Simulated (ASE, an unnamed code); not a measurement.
## SrC2 (I4/mmm) (108 atoms): a reference run and its variants

The cell holds 108 atoms: 36 Sr and 72 C. Cell: a = 12.343 Å, b = 12.343 Å, c = 13.532 Å, α = 90.0°, β = 90.0°, γ = 90.0°. It derives from SrC2 (I4/mmm), repeated 3×3×2. SrC2, space group I4/mmm, structure from the Crystallography Open Database, 3 x 3 x 2 conventional cells; every coordinate displaced by a Gaussian of 0.06 Å.

Geometry: as built.

Reference run: Kohn-Sham DFT, PBE, PAW (set soft_2), plane waves (unnamed code), cutoff 420 eV, Γ point, gaussian smearing of 0.025 eV.

```
r.m.s. force component                           : 6.297 eV/Å
pressure                                         : 8.491 GPa
gap (highest filled to lowest empty level) : 2.033 eV
SCF cycles                                       : 8
time                                             : 10 s on 8 threads of Intel Xeon Platinum 8559C (Emerald Rapids), shared host
```

Variants, in no order:
A. functional LDA
B. k-mesh 2×2×2
C. support functions low
D. cutoff 350 eV

**Question.** Rank the variants by how far their forces lie from the reference's, least first.

C, B, D, A.

| variant | Δ force, r.m.s. (meV/Å) | share of r.m.s. force (%) |
| --- | --- | --- |
| C. support functions low | 4.47 | 0.071 |
| B. k-mesh 2×2×2 | 15.8 | 0.251 |
| D. cutoff 350 eV | 24.6 | 0.390 |
| A. functional LDA | 271 | 4.31 |

[Logs are printed without paths, hosts, clocks, repeated set-up lines and the standing remarks that a program may print on its own settings, such as how far it seeks lower states.]

[Hosts, paths, dates, database ids (printed as entryN), source tags and the programs' standing remarks are cut or masked in the printed files.]
